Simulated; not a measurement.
# Polarisability and absorbance of two-dimensional NaLiH2Pd (model structure), part 2 of 2

A sheet has no bulk dielectric constant, so the results for NaLiH2Pd (model structure) are given per area. The cell was made here by substitution or stacking, whether or not such a phase is known.

DFT, PBE, plane-wave PAW, default files, scalar-relativistic, independent-particle optical response without local fields.

So far: Set-up; Relaxation.

### 3. Ground state and bands

The self-consistent density comes first; it also tells whether there is a gap, which decides the occupations and the need for a Drude term.

This step: DFT, PBE, plane-wave PAW, default files, scalar-relativistic, ground state.

input.yaml reads:

```yaml
crystal:
  lattice:
    - [3.2860923912, 0.0, 0.0]
    - [3.2860923912, 3.2860923912, 0.0]
    - [0.0, 0.0, 30.9893092429]
  atoms:
    - { symbol: Pd, position: [0.0, 0.0, 0.3089104418] }
    - { symbol: Na, position: [0.0, 0.5, 0.3657170803] }
    - { symbol: Li, position: [0.0, 0.5, 0.2658535048] }
    - { symbol: H, position: [0.0, 0.0, 0.2552766737] }
    - { symbol: H, position: [0.0, 0.0, 0.3648107521] }
  periodic: [true, true, false]
kpoints:
  mp_grid: { grid: [11, 11, 1] }
  band_path:
    path: [[0.5, 0.0, 0.0], [0.0, 0.0, 0.0], [0.5, 0.5, 0.0], [0.5, 0.0, 0.0]]
    npoints: 20
scf:
  occupations: { method: fermi_dirac, width: 0.05 }
  n_extra_bands: 9
hamiltonian:
  xc: pbe
  pseudopotentials: { kind: paw }
output:
  forces: true
  stress: true
  populations: true
  write_bands: true
  write_density: true
  write_potential: true
  elf: true
  volumetric_format: npy
```

Run with:

```
$ dft run input.yaml --threads 4 --pin off --max-ram 8192MiB --backend cpu --events-out ev --progress --plain --runs-dir out
```

Numbers of over 12 decimals in the logs are rounded to 6 here.

The log of the run:

```text
[...]
Crystal: 5 atoms, lattice volume = 334.635 Å³
Basis set: ecut = 420 eV, 6655 PW (Γ), exchange–correlation on 48×64×432 points (8 copies of the dense FFT grid, shifted against one another)
Bands: 25, of which v1, the nominal top of the filled ones, is band 16 counted from 1 (15 counted from 0)
Symmetry: 8 space group operations
[...]
k-points: 21 of 121
[...]
SCF iter   1: F=—  HF=-8697.040695 eV  |F-HF|=—  |Δ(HF+E_count)|=         —  Δρ=2.28e-3  dr2=1.03e-1  ethr=1.77e-3  ⟨swp⟩=9.4  Hψ=3362  notcnv=0  defer=26
[...]
SCF iter  10: F=-8697.030791 eV  HF=-8697.030791 eV  |F-HF|=1.46e-11  |Δ(HF+E_count)|=   2.40e-9  Δρ=3.98e-7  dr2=4.75e-9  ethr=3.13e-10  ⟨swp⟩=22.8  Hψ=4512  notcnv=0
SCF 1 converged in 10 iterations: F = -8697.030791 eV  dr2 = 4.75e-9
[...]
NSCF: frozen V_eff on 61 k-points
WARN: The input density's exchange-correlation potential varies sharply where the density is thin. Do not read a vacuum level from v_tot or v_xc, or from such a field of the output density. On a cell that repeats whose density bears no net charge and no dipole along the vacuum's axis use v_es (v_loc + v_h of the components); under efield.dipole_correction with no amplitude use v_es + v_field, which holds any external [...]
SCF converged after 10 iterations
Free energy (F): -8697.030791 eV
[...]
Internal energy: -8697.024047 eV  (E = F + TS)
E sigma→0 (E₀):  -8697.027419 eV
Entropy (-TS):   -0.006744 eV (-1.349 meV/atom)
Fermi energy:    -2.079492 eV
[...]
--- Forces (eV/Å), atoms counted from 1 ---
  atom   1  Pd    -0.00000000     0.00000000     0.00257427
  atom   2  Na    -0.00000000     0.00000000     0.00158785
  atom   3  Li    -0.00000000     0.00000000    -0.00293223
  atom   4  H      0.00000000     0.00000000     0.00302295
  atom   5  H     -0.00000000     0.00000000    -0.00424085
  max |Σ_I F_I| component: 1.20e-5 eV/Å
--- 2D stress c σ (N/m, compression-positive) ---
       -0.002060       0.000000       0.000000
        0.000000      -0.002060       0.000000
        0.000000       0.000000       0.000000
  P = ½ c Tr σ = -0.0021 N/m
--- Band table (eV; the first three rows and the last of 21) ---
  k-point 0: bands = [... 12 lower, -5.3188, -4.5121, -4.5121, -3.8725, -2.1494, -0.8984, -0.3529, 0.4396, ... 5 higher]
  k-point 1: bands = [... 12 lower, -5.2716, -4.5663, -4.5049, -3.9223, -2.0503, -0.7979, -0.2461, 0.5472, ... 5 higher]
  k-point 2: bands = [... 12 lower, -5.1064, -4.7127, -4.4854, -4.0516, -1.7539, -0.5038, 0.0686, 0.8592, ... 5 higher]
  k-point 20: bands = [... 12 lower, -5.2840, -4.8103, -3.4418, -1.8817, -0.5494, -0.2761, 2.5394, 2.8948, ... 5 higher]
  the weakly bound empty levels are not read free of the cell's end (no_gap_told)
--- Löwdin populations: 5 sites ---
  site symbol       q [e]
     0     Pd     17.5706
     1     Na      8.5242
     2     Li      2.5836
     3      H      1.4419
     4      H      1.5140
  spilling = 0.011427 (of n_electrons = 32.000000)
```

Wall time 3.5 s (4 threads of AMD EPYC 9R45, shared host); peak memory 0.9 GiB; 13 s of CPU time.

Read-outs, printed or worked out from the files:

```
free energy         : -8697.0308 eV
Fermi energy        : -2.079 eV
electrons           : 32
symmetry operations : 8
gap on the path     : 0 eV
```

There are states at the Fermi level within the smearing, so the occupations stay smeared and the carriers get a Drude term.

The electronic bands at the labelled points (eV, zero at the Fermi level; # counts the bands kept):

| point | #4 | #5 | #6 | #7 | #8 | #9 | #10 | #11 |
| --- | --- | --- | --- | --- | --- | --- | --- | --- |
| M | -3.22 | -2.74 | -1.27 | 0.65 | 1.40 | 1.40 | 4.93 | 4.93 |
| halfway | -2.84 | -2.59 | -2.55 | -2.30 | 1.45 | 2.60 | 3.31 | 3.87 |
| Γ | -3.24 | -2.43 | -2.43 | -1.79 | -0.07 | 1.18 | 1.73 | 2.52 |
| halfway | -2.80 | -2.76 | -2.39 | -2.09 | 0.68 | 1.89 | 2.51 | 3.10 |
| X | -3.34 | -2.37 | -2.34 | -0.63 | -0.45 | 2.62 | 3.16 | 3.40 |
| halfway | -3.02 | -2.58 | -2.45 | -0.48 | 0.53 | 3.35 | 3.79 | 4.28 |
| M | -3.22 | -2.74 | -1.27 | 0.65 | 1.40 | 1.40 | 4.93 | 4.93 |

ELF in the cb plane at fractional x = 0.000, with atoms of Pd and Na and Li and H within 0.2 Å of it. It is the smooth field of the valence electrons, not physical close to the nuclei.

Ten even steps from '0' (0.00 × 1e-1) to '9' (9.97 × 1e-1), each cell a mean:
```
00000001589999635444279999730000000000000000
00000000368998424553259997410000000000000000
00000000024665322322222221100000000000000000
00000000000100012221001100000000000000000000
00000000000014400110155530000000000000000000
00000000000059940110352451000000001000000000
00000000000038820110254541000000001000000000
00000000000000001220024410000000000000000000
00000000012332222222100000000000000000000000
00000000147887423432246665310000000000000000
00000001479999525554269999620000000000000000
00000002589999634334289999731000000000000000
```
Atoms in or near the plane, at fractional coordinates: Pd at (0.31, 0.00), Na at (0.37, 0.50), Li at (0.27, 0.50), H at (0.26, 0.00), H at (0.36, 0.00).

Electrostatic potential energy in the cb plane at fractional x = 0.000, with atoms of Pd and Na and Li and H within 0.2 Å of it. With pseudopotentials it is smooth inside the atoms' cores, unlike the true potential.

Ten even steps from '0' (-44 eV) to '9' (1 eV), each cell a mean:
```
99999999999964750001673799999999999999999999
99999999999999984125899999999999999999999999
99999999999999998889999999999999999999999999
99999999999998899999988889999999999999999999
99999999999975479999841378999999999999999999
99999999999851148999710058999999999999999999
99999999999863258999720058999999999999999999
99999999999987789999875688999999999999999999
99999999999999999999998899999999999999999999
99999999999999997557999999999999999999999999
99999999999988861003787999999999999999999999
99999999999930640000660599999999999999999999
```
Atoms in or near the plane, at fractional coordinates: Pd at (0.31, 0.00), Na at (0.37, 0.50), Li at (0.27, 0.50), H at (0.26, 0.00), H at (0.36, 0.00).

### 4. Spectrum

The spectrum is a sum over vertical transitions between filled and empty bands at the fixed density, so many empty bands are needed.

This step: DFT, PBE, plane-wave PAW, default files, scalar-relativistic, independent-particle optical response without local fields.

input.yaml, the sections that differ from step 3:

```yaml
kpoints:
  mp_grid: { grid: [15, 15, 1] }
scf:
  occupations: { method: fermi_dirac, width: 0.05 }
output:
  optics:
    e_range: [0, 12]
    de: 0.05
    sigma: 0.1
    drude_damping: 0.1
    nscf_kmesh: { grid: [22, 22, 1] }
    bands: { spectra_wanted_up_to: 12 }
# crystal, hamiltonian: as in step 3
```

The log of the run:

```text
[...]
Crystal: 5 atoms, lattice volume = 334.635 Å³
Basis set: ecut = 420 eV, 6655 PW (Γ)
Bands: 21, of which v1, the nominal top of the filled ones, is band 16 counted from 1 (15 counted from 0)
Symmetry: 8 space group operations
[...]
k-points: 36 of 225
[...]
SCF iter   1: F=—  HF=-8697.040400 eV  |F-HF|=—  |Δ(HF+E_count)|=         —  Δρ=2.41e-3  dr2=1.20e-1  ethr=1.77e-3  ⟨swp⟩=10.4  Hψ=5092  notcnv=0
[...]
SCF iter  13: F=-8697.026423 eV  HF=-8697.026423 eV  |F-HF|=5.64e-11  |Δ(HF+E_count)|=  5.46e-12  Δρ=1.54e-8  dr2=1.19e-12  ethr=1.00e-12  ⟨swp⟩=8.2  Hψ=2440  notcnv=0
SCF 1 converged in 13 iterations: F = -8697.026423 eV  dr2 = 1.19e-12
[...]
WARN: output.optics: on 5 of the rows wanted, those up to 12.000 eV, the energy-loss function is not bounded in the bands left out, and is left empty along some axis. In full: what the bands over the 77 summed would add to eps1, eps2 and the energy-loss function is held between a lower and an upper bound (7 Lanczos steps). eps1, eps2 and their loss function (loss_summed_bands) are given on every row as the summed ban [...]
SCF converged after 13 iterations
Free energy (F): -8697.026423 eV
[...]
Internal energy: -8697.017753 eV  (E = F + TS)
E sigma→0 (E₀):  -8697.022088 eV
Entropy (-TS):   -0.008670 eV (-1.734 meV/atom)
Fermi energy:    -2.068095 eV
[...]
--- Band table (eV; the first three rows and the last of 36) ---
  k-point 0: bands = [... 12 lower, -5.2000, -4.3961, -4.3961, -3.7534, -2.1072, -0.8779, -0.3590, 0.4461, ... 1 higher]
  k-point 1: bands = [... 12 lower, -5.1751, -4.4257, -4.3921, -3.7807, -2.0536, -0.8227, -0.3025, 0.5043, ... 1 higher]
  k-point 2: bands = [... 12 lower, -5.0941, -4.5097, -4.3809, -3.8564, -1.8930, -0.6585, -0.1348, 0.6774, ... 1 higher]
  k-point 35: bands = [... 12 lower, -5.1760, -4.7163, -3.2829, -1.6023, -0.4985, -0.3148, 2.7309, 2.9425, ... 1 higher]
  the weakly bound empty levels are not read free of the cell's end (no_gap_told)
```

It took 34 s on 4 threads; peak memory 2.7 GiB.

This step gave:

* strongest absorbance peak: 1.277 eV
* peak absorbance: 9.901 %
* bands summed: 77
* spectra valid up to: 17.85 eV
* program's estimate of the k-sum error in Im epsilon: 0.16 %
* electrons in the f-sum: 11.23

The absorbance of the free sheet, E ∥ x or y has structure finer than the step of the table below, so its rows give means over 0.25 eV, whole bins alone (the curve runs from 0.3 to 12 eV). Peaks (eV: height): 1.300: 9.81, 3.450: 2.55, 6.950: 7.05, 9.350: 6.60, 10.150: 7.78, 11.200: 8.15.

Table of absorbance of the free sheet, E ∥ x or y by photon energy; means over each step:

| photon energy (eV) | absorbance of the free sheet, E ∥ x or y (%) |
| --- | --- |
| 0.50 | 4.65 |
| 0.75 | 6.58 |
| 1.00 | 7.02 |
| 1.25 | 9.03 |
| 1.50 | 6.34 |
| 1.75 | 3.33 |
| 2.00 | 1.97 |
| 2.25 | 1.48 |
| 2.50 | 1.48 |
| 2.75 | 2.24 |
| 3.00 | 1.91 |
| 3.25 | 2.04 |
| 3.50 | 2.31 |
| 3.75 | 1.56 |
| 4.00 | 1.53 |
| 4.25 | 1.40 |
| 4.50 | 1.08 |
| 4.75 | 1.23 |
| 5.00 | 1.26 |
| 5.25 | 1.26 |
| 5.50 | 1.34 |
| 5.75 | 1.63 |
| 6.00 | 2.39 |
| 6.25 | 3.74 |
| 6.50 | 3.75 |
| 6.75 | 4.29 |
| 7.00 | 6.67 |
| 7.25 | 5.54 |
| 7.50 | 4.55 |
| 7.75 | 4.92 |
| 8.00 | 4.71 |
| 8.25 | 4.20 |
| 8.50 | 4.51 |
| 8.75 | 4.42 |
| 9.00 | 4.37 |
| 9.25 | 5.93 |
| 9.50 | 5.87 |
| 9.75 | 5.33 |
| 10.00 | 6.47 |
| 10.25 | 7.18 |
| 10.50 | 6.98 |
| 10.75 | 7.13 |
| 11.00 | 7.23 |
| 11.25 | 7.43 |
| 11.50 | 5.20 |
| 11.75 | 4.24 |

The Im polarisability per area, E ∥ x or y by photon energy; read off at these points:

photon energy (eV), Im polarisability per area, E ∥ x or y (Å) and a bar:
```
    0.500       14.9 ###########################
    0.600       16.5 ##############################
    0.750       15.0 ###########################
    1.000       11.7 #####################
    1.250       13.7 #########################
    1.500        7.0 ############
    1.750        3.0 #####
    2.000        1.5 ##
    2.250        1.0 #
    2.500        0.9 #
    2.750        1.4 ##
    3.000        1.0 #
    3.250        1.0 #
    3.500        1.1 #
    3.750        0.6 #
    4.000        0.6 
    4.250        0.5 
    4.500        0.4 
    4.750        0.4 
    5.000        0.4 
    5.250        0.4 
    5.500        0.4 
    5.750        0.5 
    6.000        0.6 
    6.250        1.0 #
    6.500        0.9 #
    6.750        0.9 #
    6.950        1.7 ###
    7.000        1.6 ##
    7.250        1.3 ##
    7.500        0.9 #
    7.750        1.0 #
    8.000        1.0 #
    8.250        0.8 #
    8.500        0.9 #
    8.750        0.8 #
    9.000        0.8 #
    9.250        1.1 #
    9.500        1.0 #
    9.750        0.9 #
   10.000        1.1 #
   10.250        1.2 ##
   10.500        1.1 #
   10.750        1.1 #
   11.000        1.1 #
   11.250        1.2 ##
   11.500        0.7 #
   11.750        0.6 
   12.000        0.5
```

Re polarisability per area, E ∥ x or y against photon energy:

photon energy (eV), Re polarisability per area, E ∥ x or y (Å) and a bar from the least value:
```
     0.50       -9.8 
     0.75       -5.5 ############
     1.00       -3.9 #################
     1.25       -4.7 ##############
     1.50       -8.5 ####
     1.75       -6.4 ##########
     2.00       -4.3 ################
     2.25       -2.8 ####################
     2.50       -1.8 #######################
     2.75       -1.5 ########################
     3.00       -1.2 ########################
     3.25       -0.9 #########################
     3.50       -1.0 #########################
     3.75       -0.9 #########################
     4.00       -0.6 ##########################
     4.25       -0.5 ##########################
     4.50       -0.3 ###########################
     4.75       -0.1 ###########################
     5.00        0.0 ############################
     5.25        0.1 ############################
     5.50        0.3 #############################
     5.75        0.5 #############################
     6.00        0.7 ##############################
     6.25        0.7 ##############################
     6.50        0.4 #############################
     6.75        0.8 ##############################
     7.00        0.2 ############################
     7.25       -0.2 ###########################
     7.50        0.1 ############################
     7.75       -0.1 ############################
     8.00       -0.2 ###########################
     8.25       -0.1 ############################
     8.50        0.1 ############################
     8.75        0.0 ############################
     9.00        0.1 ############################
     9.25        0.2 ############################
     9.50       -0.1 ###########################
     9.75        0.0 ############################
    10.00        0.1 ############################
    10.25       -0.3 ###########################
    10.50       -0.2 ###########################
    10.75       -0.3 ###########################
    11.00       -0.4 ###########################
    11.25       -0.7 ##########################
    11.50       -0.8 ##########################
    11.75       -0.7 ##########################
    12.00       -0.6 ##########################
```

### 5. What came out

```yaml
gap_on_the_path: 0 eV
strongest_absorbance_peak: 1.28 eV
peak_absorbance: 9.90 %
```

**Reading.** At this level (PBE, independent particles) the NaLiH2Pd sheet is metallic or nearly so and absorbs 1.5 % of green light at normal incidence. In the base run the highest peak of the absorbance, the carriers’ rise at the lowest energies apart, is 9.9 % of normally incident light, at 1.28 eV (E ∥ x, up to 12 eV). The carriers' damping of 0.1 eV is typed, not computed; it shapes the response at the lowest energies. In the base run the cell is 31.0 Å high, and the in-plane polarisability is (ε − 1) times that height over 4π; a run in another cell uses its own height. The Fermi-Dirac width of 0.05 eV acts as an electron temperature of 580 K in the carriers' term. Besides steps told in other documents, this task had 1 run with a known fault of program or setting; those not told in a step above aren't shown.

[Logs are printed without paths, hosts, clocks, repeated set-up lines and the standing remarks that a program may print on its own settings, such as how far it seeks lower states.]

[Hosts, paths, dates, database ids (printed as entryN), source tags and the programs' standing remarks are cut or masked in the printed files.]
